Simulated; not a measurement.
System: B2O3 (Cmc2_1).

```
B O
1.0
     3.90865   -2.30922    0.00000
     3.90865    2.30922    0.00000
     0.00000    0.00000    4.13343
B O
4 6
Cartesian
  1.2899 -0.7364 1.7865
  6.5274 0.7364 3.8532
  1.2899 0.7364 3.8532
  6.5274 -0.7364 1.7865
  3.9087 1.1772 2.0659
  3.9087 -1.1772 4.1327
  6.1821 0.6018 2.4039
  1.6352 -0.6018 0.3372
  6.1821 -0.6018 0.3372
  1.6352 0.6018 2.4039
```

The cell and positions are those that the Materials Project relaxed with its own functionals (PBE, PBE+U or r2SCAN), kept fixed. At the settings of the band run the largest force is still 0.20 eV/Å.

Gaps computed with an electronic-structure code without a self-energy: LDA 8.39 eV, r2SCAN 9.37 eV, HSE06 10.64 eV and PBE0 11.41 eV. The mean ε∞ by LDA perturbation theory is 3.03.

**Question.** Estimate the G0W0@LDA gap with 6×6×6 mesh, 409 empty bands, screening to 180 eV, PAW set soft_1 files.

About 11.27 eV: on its mesh the run moves the gap from 8.39 eV by +2.89 eV. Among the scalar-relativistic levels given, PBE0 is nearest (+0.14 eV). One-shot corrections scale roughly with one over ε∞, here 0.33. Bands and cutoff are finite, so the gap is not at the basis limit. The miss can reach some tenths of an eV and take either sign; the mesh is an error of its own.

Wall times in the study that this comes from, which may hold more runs than are used here (B2O3, 10 atoms, k-mesh 6×6×6), all on 1 × NVIDIA H100 80GB HBM3 (shared by up to 6 runs) with 3 threads of AMD EPYC 7R13 (Zen 3), shared host:

| run | level | cutoff | empty bands | screening cutoff | frequencies | wall time |
| --- | --- | --- | --- | --- | --- | --- |
| SCF and bands | LDA | 420 eV | – | – | – | 12 s |
| G0W0 | LDA | 420 eV | 409 | 180 eV | contour deformation | 4.9 min |
| SCF and bands | HSE06 | 420 eV | – | – | – | 58 s |
| SCF and bands | r2SCAN | 500 eV | – | – | – | 9.2 s |
| dielectric response | LDA | 420 eV | – | – | – | 32 s |
| SCF and bands | PBE0 | 420 eV | – | – | – | 69 s |

[Paths, hosts, dates, memory and timing lines, banners, echoed tables and standing remarks are left out of the program output.]

[Logs are printed without paths, hosts, clocks, repeated set-up lines and the standing remarks that a program may print on its own settings, such as how far it seeks lower states.]

[Runs of the session that timed out or met a known fault of the program may be left out.]

[Cells called generated may have been cut or substituted from an entry of the Crystallography Open Database or the Materials Project.]

[Hosts, paths, dates, database ids (printed as entryN), source tags and the programs' standing remarks are cut or masked in the printed files.]
